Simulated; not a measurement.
# LiGaO2 (Pna2_1): the gap up the ladder of methods

Wanted: a ladder of band gaps for LiGaO2 (Pna2_1), from density functionals to G0W0.

Main program and level: unnamed code; density functionals, hybrids and G0W0, plane waves, PAW.

Report form: the programs' logs are mostly left out.

In doubt: masses and optical values from hybrid runs of this build are listed as unsure (step 8), which bears on the screening that GW takes from such a start.

**1. The structure**

It takes space group Pna2_1 (No. 33, orthorhombic). The conventional cell has a = 5.395 Å, b = 6.367 Å, c = 5.005 Å, α = 90.00°, β = 90.00°, γ = 90.00°. Li has 4 O at 1.92 to 2.02 Å nearest. Nearest to Ga lie 4 O at 1.83 to 1.85 Å. Nearest to O lie 2 Ga at 1.84 to 1.85 Å and 2 Li at 1.97 to 2.02 Å. Nearest to O lie 2 Ga at 1.83 to 1.85 Å and 2 Li at 1.92 to 2.02 Å. Farther neighbours and most contacts between anions are not listed.

The cell and positions come from the Crystallography Open Database and are kept as given unless a step says otherwise.

The logs state that the PAW files were generated under PBE.

**2. LDA on the 4×4×6 mesh**

Levels along a band path and on the mesh show where this functional puts the band edges.

This step: DFT, LDA, plane waves, PAW; PAW set soft_1.

Contents of input.yaml:

```yaml
crystal:
  lattice:
    - [5.395, 0.0, 0.0]
    - [0.0, 6.367, 0.0]
    - [0.0, 0.0, 5.005]
  atoms:
    - { symbol: Li, position: [0.418, 0.128, 0.51] }
    - { symbol: Li, position: [0.582, 0.872, 0.01] }
    - { symbol: Li, position: [0.082, 0.628, 0.01] }
    - { symbol: Li, position: [0.918, 0.372, 0.51] }
    - { symbol: Ga, position: [0.08226, 0.12627, 0.0] }
    - { symbol: Ga, position: [0.91774, 0.87373, 0.5] }
    - { symbol: Ga, position: [0.41774, 0.62627, 0.5] }
    - { symbol: Ga, position: [0.58226, 0.37373, 0.0] }
    - { symbol: O, position: [0.0682, 0.1117, 0.3695] }
    - { symbol: O, position: [0.9318, 0.8883, 0.8695] }
    - { symbol: O, position: [0.4318, 0.6117, 0.8695] }
    - { symbol: O, position: [0.5682, 0.3883, 0.3695] }
    - { symbol: O, position: [0.4069, 0.1376, 0.8937] }
    - { symbol: O, position: [0.5931, 0.8624, 0.3937] }
    - { symbol: O, position: [0.0931, 0.6376, 0.3937] }
    - { symbol: O, position: [0.9069, 0.3624, 0.8937] }
kpoints:
  mp_grid: { grid: [4, 4, 6] }
  band_path:
    path:
      - [[0.0, 0.0, 0.0], [0.5, 0.0, 0.0], [0.5, 0.5, 0.0], [0.0, 0.5, 0.0], [0.0, 0.0, 0.0], [0.0, 0.0, 0.5], [0.5, 0.0, 0.5], [0.5, 0.5, 0.5], [0.0, 0.5, 0.5], [0.0, 0.0, 0.5]]
      - [[0.5, 0.0, 0.0], [0.5, 0.0, 0.5]]
      - [[0.0, 0.5, 0.0], [0.0, 0.5, 0.5]]
      - [[0.5, 0.5, 0.0], [0.5, 0.5, 0.5]]
    npoints: 10
hamiltonian:
  xc: lda
  pseudopotentials: { kind: paw, paw: { folder: soft_1 }, xc_functional: pbe }
scf:
  occupations: { method: fermi_dirac, width: 0.02 }
  n_extra_bands: 9
output:
  eigenvalues: true
  write_density: true
  write_potential: true
  elf: true
  volumetric_format: npy
```

Launch:

```bash
> dft run input.yaml --threads 3 --pin off --max-ram 92160MiB --backend cuda --events-out ev --progress --plain --runs-dir out --devices 1 --max-vram 13GiB
```

The job ended after 14 s (1 × NVIDIA H100 80GB HBM3 (shared by 6 runs) with 3 threads of AMD EPYC 7R13 (Zen 3), shared host; peak memory 1.1 GiB).

This step gave:

```yaml
filled_bands: 56
gap: 3.365 eV
valence_top_at: Γ
conduction_bottom_at: Γ
least_direct_gap: 3.365 eV
```

Over mesh and path the gap is 3.365 eV, direct, at k = Γ.

**3. LDA+SOC on the 4×4×6 mesh**

This run has two-component orbitals with spin-orbit coupling.

This step: DFT, LDA with spin-orbit coupling, plane waves, PAW; PAW set soft_1.

input.yaml: that of step 2 with these lines changed.

```diff
@@ -26,18 +26,21 @@
     path:
-      - [[0.0, 0.0, 0.0], [0.5, 0.0, 0.0], [0.5, 0.5, 0.0], [0.0, 0.5, 0.0], [0.0, 0.0, 0.0], [0.0, 0.0, 0.5], [0.5, 0.0, 0.5], [0.5, 0.5, 0.5], [0.0, 0.5, 0.5], [0.0, 0.0, 0.5]]
-      - [[0.5, 0.0, 0.0], [0.5, 0.0, 0.5]]
-      - [[0.0, 0.5, 0.0], [0.0, 0.5, 0.5]]
-      - [[0.5, 0.5, 0.0], [0.5, 0.5, 0.5]]
-    npoints: 10
+      - [0.0, 0.0, 0.0]
+      - [0.5, 0.0, 0.0]
+      - [0.5, 0.5, 0.0]
+      - [0.0, 0.5, 0.0]
+      - [0.0, 0.0, 0.5]
+      - [0.5, 0.0, 0.5]
+      - [0.5, 0.5, 0.5]
+      - [0.0, 0.5, 0.5]
+    npoints: 1
 hamiltonian:
   xc: lda
-  pseudopotentials: { kind: paw, paw: { folder: soft_1 }, xc_functional: pbe }
+  pseudopotentials: { kind: paw_fr, paw: { folder: soft_1 }, xc_functional: pbe }
 scf:
-  occupations: { method: fermi_dirac, width: 0.02 }
-  n_extra_bands: 9
+  occupations: { method: fixed }
+  n_extra_bands: 18
+magnetization:
+  noncollinear: true
+  spin_orbit: true
 output:
   eigenvalues: true
-  write_density: true
-  write_potential: true
-  elf: true
-  volumetric_format: npy
```

Wall time 16 s (1 × NVIDIA H100 80GB HBM3 (shared by 6 runs) with 3 threads); peak memory 1.1 GiB; 18 s of CPU time.

Numbers from this step:

- gap: 3.362 eV
- valence top at: Γ
- conduction bottom at: Γ
- least direct gap: 3.362 eV

Over mesh and listed points the gap is 3.362 eV, direct, at k = Γ. LDA+SOC against LDA: 3.362 − 3.365 = −0.003 eV, with the same mesh, set of files (read in its fully relativistic form for the spin-orbit run) and cutoff, and both edges at the same k points. The spin-orbit run sees mesh and listed points alone, so its gap is an upper bound: the coupling can move an edge off these points, the more so as this crystal has no centre of inversion, and the change over the zone, its sign included where it is small, is not known.

**4. r2SCAN on the 4×4×6 mesh**

r2SCAN is a meta-GGA: it depends on the kinetic-energy density as well as on the density and its gradient.

This step: DFT, r2SCAN, plane waves, PAW; PAW set soft_1.

input.yaml: that of step 3 with these lines changed.

```diff
@@ -36,11 +36,12 @@
 hamiltonian:
-  xc: lda
-  pseudopotentials: { kind: paw_fr, paw: { folder: soft_1 }, xc_functional: pbe }
+  xc: r2scan
+  pseudopotentials: { kind: paw, paw: { folder: soft_1 } }
 scf:
   occupations: { method: fixed }
-  n_extra_bands: 18
-magnetization:
-  noncollinear: true
-  spin_orbit: true
+  n_extra_bands: 9
 output:
   eigenvalues: true
+  write_density: true
+  write_potential: true
+  elf: true
+  volumetric_format: npy
```

Elapsed: 16 s, on 1 × NVIDIA H100 80GB HBM3 (shared by 6 runs) with 3 threads; peak memory 1.3 GiB; 19 s of CPU time.

This step gave:

| Property | Result |
| --- | --- |
| gap | 4.051 eV |
| valence top at | Γ |
| conduction bottom at | Γ |
| least direct gap | 4.051 eV |

Over mesh and listed points the gap is 4.051 eV, direct, at k = Γ. r2SCAN against LDA: 4.051 − 3.365 = +0.686 eV. The runs also differ in plane-wave cutoff (420 eV and 500 eV), so how much of this comes from the functional alone is not known.

**5. HSE06 on the 4×2×4 mesh**

HSE06 mixes in a quarter of exact exchange at short range.

This step: DFT, HSE06, plane waves, PAW; PAW set soft_1.

input.yaml: that of step 4 with these lines changed.

```diff
@@ -23,3 +23,3 @@
 kpoints:
-  mp_grid: { grid: [4, 4, 6] }
+  mp_grid: { grid: [4, 2, 4] }
   band_path:
@@ -36,3 +36,3 @@
 hamiltonian:
-  xc: r2scan
+  xc: hse06
   pseudopotentials: { kind: paw, paw: { folder: soft_1 } }
```

Run time: 55 s. Hardware: 1 × NVIDIA H100 80GB HBM3 (shared by 6 runs) with 3 threads; peak memory 1.7 GiB.

This step gave:

```yaml
gap: 5.173 eV
valence_top_at: Γ
conduction_bottom_at: Γ
least_direct_gap: 5.173 eV
exact_exchange_fraction: 0.25
```

Over mesh and listed points the gap is 5.173 eV, direct, at k = Γ. HSE06 against LDA: 5.173 − 3.365 = +1.808 eV. The runs also differ in mesh (4×4×6 and 4×2×4), so how much of this comes from the functional alone is not known.

**6. PBE0 on the 4×2×4 mesh**

PBE0 mixes in a quarter of exact exchange at all distances.

This step: DFT, PBE0, plane waves, PAW; PAW set soft_1.

input.yaml: that of step 5 with these lines changed.

```diff
@@ -36,3 +36,3 @@
 hamiltonian:
-  xc: hse06
+  xc: pbe0
   pseudopotentials: { kind: paw, paw: { folder: soft_1 } }
```

Elapsed: 61 s, on 1 × NVIDIA H100 80GB HBM3 (shared by 6 runs) with 3 threads; peak memory 1.7 GiB.

This step gave:

```yaml
gap: 5.893 eV
valence_top_at: Γ
conduction_bottom_at: Γ
least_direct_gap: 5.893 eV
exact_exchange_fraction: 0.25
```

Over mesh and listed points the gap is 5.893 eV, direct, at k = Γ. PBE0 against HSE06: 5.893 − 5.173 = +0.720 eV, with the same mesh, files and cutoff, and both edges at the same k points.

**7. G0W0@LDA, 4×2×4 mesh, 942 empty bands, screening to 180 eV, PAW set soft_1 files**

G0W0 replaces the xc potential by a self-energy built once from the orbitals of the start. Levels are corrected in the window of bands that the input names, at points of the mesh.

This step: G0W0 on LDA, plane waves, PAW; PAW set soft_1.

input.yaml: that of step 6 with these lines changed.

```diff
@@ -24,24 +24,12 @@
   mp_grid: { grid: [4, 2, 4] }
-  band_path:
-    path:
-      - [0.0, 0.0, 0.0]
-      - [0.5, 0.0, 0.0]
-      - [0.5, 0.5, 0.0]
-      - [0.0, 0.5, 0.0]
-      - [0.0, 0.0, 0.5]
-      - [0.5, 0.0, 0.5]
-      - [0.5, 0.5, 0.5]
-      - [0.0, 0.5, 0.5]
-    npoints: 1
 hamiltonian:
-  xc: pbe0
-  pseudopotentials: { kind: paw, paw: { folder: soft_1 } }
+  xc: lda
+  pseudopotentials: { kind: paw, paw: { folder: soft_1 }, xc_functional: pbe }
 scf:
   occupations: { method: fixed }
-  n_extra_bands: 9
-output:
-  eigenvalues: true
-  write_density: true
-  write_potential: true
-  elf: true
-  volumetric_format: npy
+gw:
+  n_empty_bands: 942
+  ecut_chi: 180.0
+  qp_bands: [v4, c4]
+  qp_kpoints: band_edges
+  screening: { model: contour_deformation }
```

Run time: 2.7 min. Hardware: 1 × NVIDIA H100 80GB HBM3 (shared by 6 runs) with 3 threads; peak memory 4.9 GiB.

Numbers from this step:

| Item | Value |
| --- | --- |
| bands summed | 998 |
| RPA ε∞ on this mesh (eigenvalues) | 3.190, 3.239, 3.266 |
| plane waves in the screening matrix | 929 |
| G0W0 gap over the corrected points | 5.613 eV |
| k of the valence top | 0, 0, 0 |
| k of the conduction bottom | 0, 0, 0 |
| starting gap on the mesh | 3.364 eV |
| Z at the valence top | 0.7657 |
| Z at the conduction bottom | 0.8269 |
| least direct G0W0 gap over the corrected points | 5.613 eV |

Over all 18 irreducible mesh points the G0W0 gap is 5.613 eV, direct, at k = Γ. The LDA gap of this run on the mesh is 3.364 eV. The two states that bound the G0W0 gap lie that far apart at the start, so the correction of the gap is 5.613 − 3.364 = +2.249 eV.

**8. G0W0@HSE06, 4×2×4 mesh, 942 empty bands, screening to 180 eV, PAW set soft_1 files**

This step: G0W0 on HSE06, plane waves, PAW; PAW set soft_1.

input.yaml: that of step 7 with these lines changed.

```diff
@@ -25,4 +25,4 @@
 hamiltonian:
-  xc: lda
-  pseudopotentials: { kind: paw, paw: { folder: soft_1 }, xc_functional: pbe }
+  xc: hse06
+  pseudopotentials: { kind: paw, paw: { folder: soft_1 } }
 scf:
```

Wall time 5.4 min (1 × NVIDIA H100 80GB HBM3 (shared by 6 runs) with 3 threads); peak memory 5.4 GiB.

Numbers from this step:

* bands summed: 998
* RPA ε∞ on this mesh (eigenvalues): 2.600, 2.639, 2.652
* plane waves in the screening matrix: 929
* G0W0 gap over the corrected points: 6.467 eV
* k of the valence top: 0, 0, 0
* k of the conduction bottom: 0, 0, 0
* starting gap on the mesh: 5.173 eV
* Z at the valence top: 0.8050
* Z at the conduction bottom: 0.8600
* least direct G0W0 gap over the corrected points: 6.467 eV

Over all 18 irreducible mesh points the G0W0 gap is 6.467 eV, direct, at k = Γ. The HSE06 gap of this run on the mesh is 5.173 eV. The two states that bound the G0W0 gap lie that far apart at the start, so the correction of the gap is 6.467 − 5.173 = +1.294 eV. G0W0@HSE06 against G0W0@LDA with 998 bands: 6.467 − 5.613 = +0.854 eV, with the same mesh, files and cutoffs, and both edges at the same k points.

**9. G0W0@r2SCAN, 4×2×4 mesh, 942 empty bands, screening to 180 eV, PAW set soft_1 files**

This step: G0W0 on r2SCAN, plane waves, PAW; PAW set soft_1.

input.yaml: that of step 8 with these lines changed.

```diff
@@ -25,3 +25,3 @@
 hamiltonian:
-  xc: hse06
+  xc: r2scan
   pseudopotentials: { kind: paw, paw: { folder: soft_1 } }
```

Elapsed: 2.6 min, on 1 × NVIDIA H100 80GB HBM3 (shared by 6 runs) with 3 threads; peak memory 5.4 GiB; 4.3 min of CPU time.

This step gave:

| Quantity | Value |
| --- | --- |
| bands summed | 998 |
| RPA ε∞ on this mesh (eigenvalues) | 2.850, 2.892, 2.914 |
| plane waves in the screening matrix | 929 |
| G0W0 gap over the corrected points | 5.958 eV |
| k of the valence top | 0, 0, 0 |
| k of the conduction bottom | 0, 0, 0 |
| starting gap on the mesh | 4.051 eV |
| Z at the valence top | 0.7843 |
| Z at the conduction bottom | 0.8437 |
| least direct G0W0 gap over the corrected points | 5.958 eV |

Over all 18 irreducible mesh points the G0W0 gap is 5.958 eV, direct, at k = Γ. The r2SCAN gap of this run on the mesh is 4.051 eV. The two states that bound the G0W0 gap lie that far apart at the start, so the correction of the gap is 5.958 − 4.051 = +1.907 eV. G0W0@r2SCAN against G0W0@HSE06 with 998 bands: 5.958 − 6.467 = −0.509 eV. The runs also differ in plane-wave cutoff (420 eV and 500 eV), so how much of this comes from the start alone is not known.

**10. Gap and time by level**

Each gap is the least one over the points named; times are wall times on shared hosts, not benchmarks. A G0W0 time includes the run's own self-consistent start. Runs with listed points see these and the mesh alone, so an edge that moves elsewhere is missed. Rows marked * are further runs, not shown as steps, whose inputs differ from the G0W0 step on the same start in the columns given; solver thresholds can differ too.

```tsv
level	mesh	files, cutoff	bands summed, screening	points	gap (eV)	valence top	conduction bottom	least direct gap (eV)	time
LDA	4×4×6	soft_1 PAW, 420 eV	-	mesh and path	3.365	Γ	Γ	3.365	14 s
LDA+SOC	4×4×6	soft_1 PAW, 420 eV	-	mesh and listed points	3.362	Γ	Γ	3.362	16 s
r2SCAN	4×4×6	soft_1 PAW, 500 eV	-	mesh and listed points	4.051	Γ	Γ	4.051	16 s
HSE06	4×2×4	soft_1 PAW, 420 eV	-	mesh and listed points	5.173	Γ	Γ	5.173	55 s
PBE0	4×2×4	soft_1 PAW, 420 eV	-	mesh and listed points	5.893	Γ	Γ	5.893	61 s
G0W0@LDA*	4×2×4	soft_1 PAW, 420 eV	210, 54 eV	all 18 irreducible mesh points	5.440	Γ	Γ	5.440	31 s
G0W0@LDA*	4×2×4	soft_1 PAW, 420 eV	494, 108 eV	all 18 irreducible mesh points	5.499	Γ	Γ	5.499	40 s
G0W0@LDA	4×2×4	soft_1 PAW, 420 eV	998, 180 eV	all 18 irreducible mesh points	5.613	Γ	Γ	5.613	2.7 min
G0W0@LDA*	2×2×2	soft_1 PAW, 420 eV	494, 108 eV	all 8 irreducible mesh points	5.502	Γ	Γ	5.502	15 s
G0W0@HSE06	4×2×4	soft_1 PAW, 420 eV	998, 180 eV	all 18 irreducible mesh points	6.467	Γ	Γ	6.467	5.4 min
G0W0@r2SCAN	4×2×4	soft_1 PAW, 500 eV	998, 180 eV	all 18 irreducible mesh points	5.958	Γ	Γ	5.958	2.6 min
```

**11. What came out**

| Property | Result |
| --- | --- |
| LDA, over mesh and path | 3.365 eV |
| LDA+SOC, over mesh and listed points | 3.362 eV |
| r2SCAN, over mesh and listed points | 4.051 eV |
| HSE06, over mesh and listed points | 5.173 eV |
| PBE0, over mesh and listed points | 5.893 eV |
| G0W0@LDA (998 bands, 4×2×4), over all 18 irreducible mesh points | 5.613 eV |
| G0W0@HSE06, over all 18 irreducible mesh points | 6.467 eV |
| G0W0@r2SCAN, over all 18 irreducible mesh points | 5.958 eV |
| known limits | finite bands, screening cutoff and k mesh; no spin-orbit coupling in G0W0; d shells not analysed |

In words: The rows run from 3.362 eV (LDA+SOC) to 6.467 eV (G0W0@HSE06). They differ in mesh, plane-wave cutoff, bands and screening cutoff of G0W0 and the points over which the gap was sought as well as in level, so only pairs that share these are like for like. LDA+SOC against LDA: 3.362 − 3.365 = −0.003 eV, with the same mesh, set of files (read in its fully relativistic form for the spin-orbit run) and cutoff, and both edges at the same k points. The spin-orbit run sees mesh and listed points alone, so its gap is an upper bound: the coupling can move an edge off these points, the more so as this crystal has no centre of inversion, and the change over the zone, its sign included where it is small, is not known. PBE0 against HSE06: 5.893 − 5.173 = +0.720 eV, with the same mesh, files and cutoff, and both edges at the same k points. G0W0@HSE06 against G0W0@LDA with 998 bands: 6.467 − 5.613 = +0.854 eV, with the same mesh, files and cutoffs, and both edges at the same k points. G0W0@LDA (998 bands, 4×2×4) moves the gap of its own start on the mesh by 5.613 − 3.364 = +2.249 eV, between the same two levels. Both edges that LDA shows over mesh and path lie at k points where levels were corrected. Levels at other points were not corrected, so a lower G0W0 gap elsewhere in the zone is not ruled out. G0W0@HSE06 moves the gap of its own start on the mesh by 6.467 − 5.173 = +1.294 eV, between the same two levels. Both edges that HSE06 shows over mesh and listed points lie at k points where levels were corrected. Levels at other points were not corrected, so a lower G0W0 gap elsewhere in the zone is not ruled out. G0W0@r2SCAN moves the gap of its own start on the mesh by 5.958 − 4.051 = +1.907 eV, between the same two levels. Both edges that r2SCAN shows over mesh and listed points lie at k points where levels were corrected. Levels at other points were not corrected, so a lower G0W0 gap elsewhere in the zone is not ruled out. What spin-orbit coupling does to the G0W0 levels was not computed, so no sum with the G0W0 gap is formed. For G0W0@LDA: from 210 bands and 54 eV to 998 bands and 180 eV the gap moves by 5.613 − 5.440 = +0.173 eV (rung by rung 5.440, 5.499, 5.613 eV); bands and screening cutoff rise together, so their parts are not told apart. A line in one over the bands through the two highest rungs gives 5.613 + (5.613 − 5.499) × 494 / (998 − 494) = 5.725 eV, and through the pair below 5.499 + (5.499 − 5.440) × 210 / (494 − 210) = 5.543 eV. The two differ by 0.182 eV, not under the 0.030 eV asked, so the law does not hold well over these rungs and the limit is not known. The other G0W0 rows are shown at one basis each (998 bands), so their distance from the limit is not known here. With the 2×2×2 mesh in place of the 4×2×4 mesh and all else as in the G0W0@LDA row with 494 bands, the gap differs by 5.502 − 5.499 = +0.003 eV, and that of the start by 3.363 − 3.364 = −0.001 eV. The G0W0 runs are scalar-relativistic. One-shot GW is known to converge slowly in bands for compounds with shallow d shells. The cell holds Ga; the filling of the d shell and its place against the gap were not analysed here. G0W0@LDA runs of this series with other atomic data on the same mesh, not shown as steps, give 5.701 eV (hard PAW, 1020 eV, 1469 bands, screening to 234 eV); where bands and cutoffs differ too, the part of the files is not isolated.

[Paths, hosts, dates, memory and timing lines, banners, echoed tables and standing remarks are left out of the program output.]

[Logs are printed without paths, hosts, clocks, repeated set-up lines and the standing remarks that a program may print on its own settings, such as how far it seeks lower states.]

[Runs of the session that timed out or met a known fault of the program may be left out.]

[Cells called generated may have been cut or substituted from an entry of the Crystallography Open Database or the Materials Project.]

[Hosts, paths, dates, database ids (printed as entryN), source tags and the programs' standing remarks are cut or masked in the printed files.]

[Where an RPA ε∞ is given, it is that of the G0W0 mesh and is not shown converged in it. Names of k-points follow the symmetry that the program found, which can be lower than the space group named. Band edges on a path are those of the sampled points; other points can move an edge, and change direct to indirect where valleys lie close.]

[Hybrid gaps are those of their k-mesh and are not shown converged in it.]
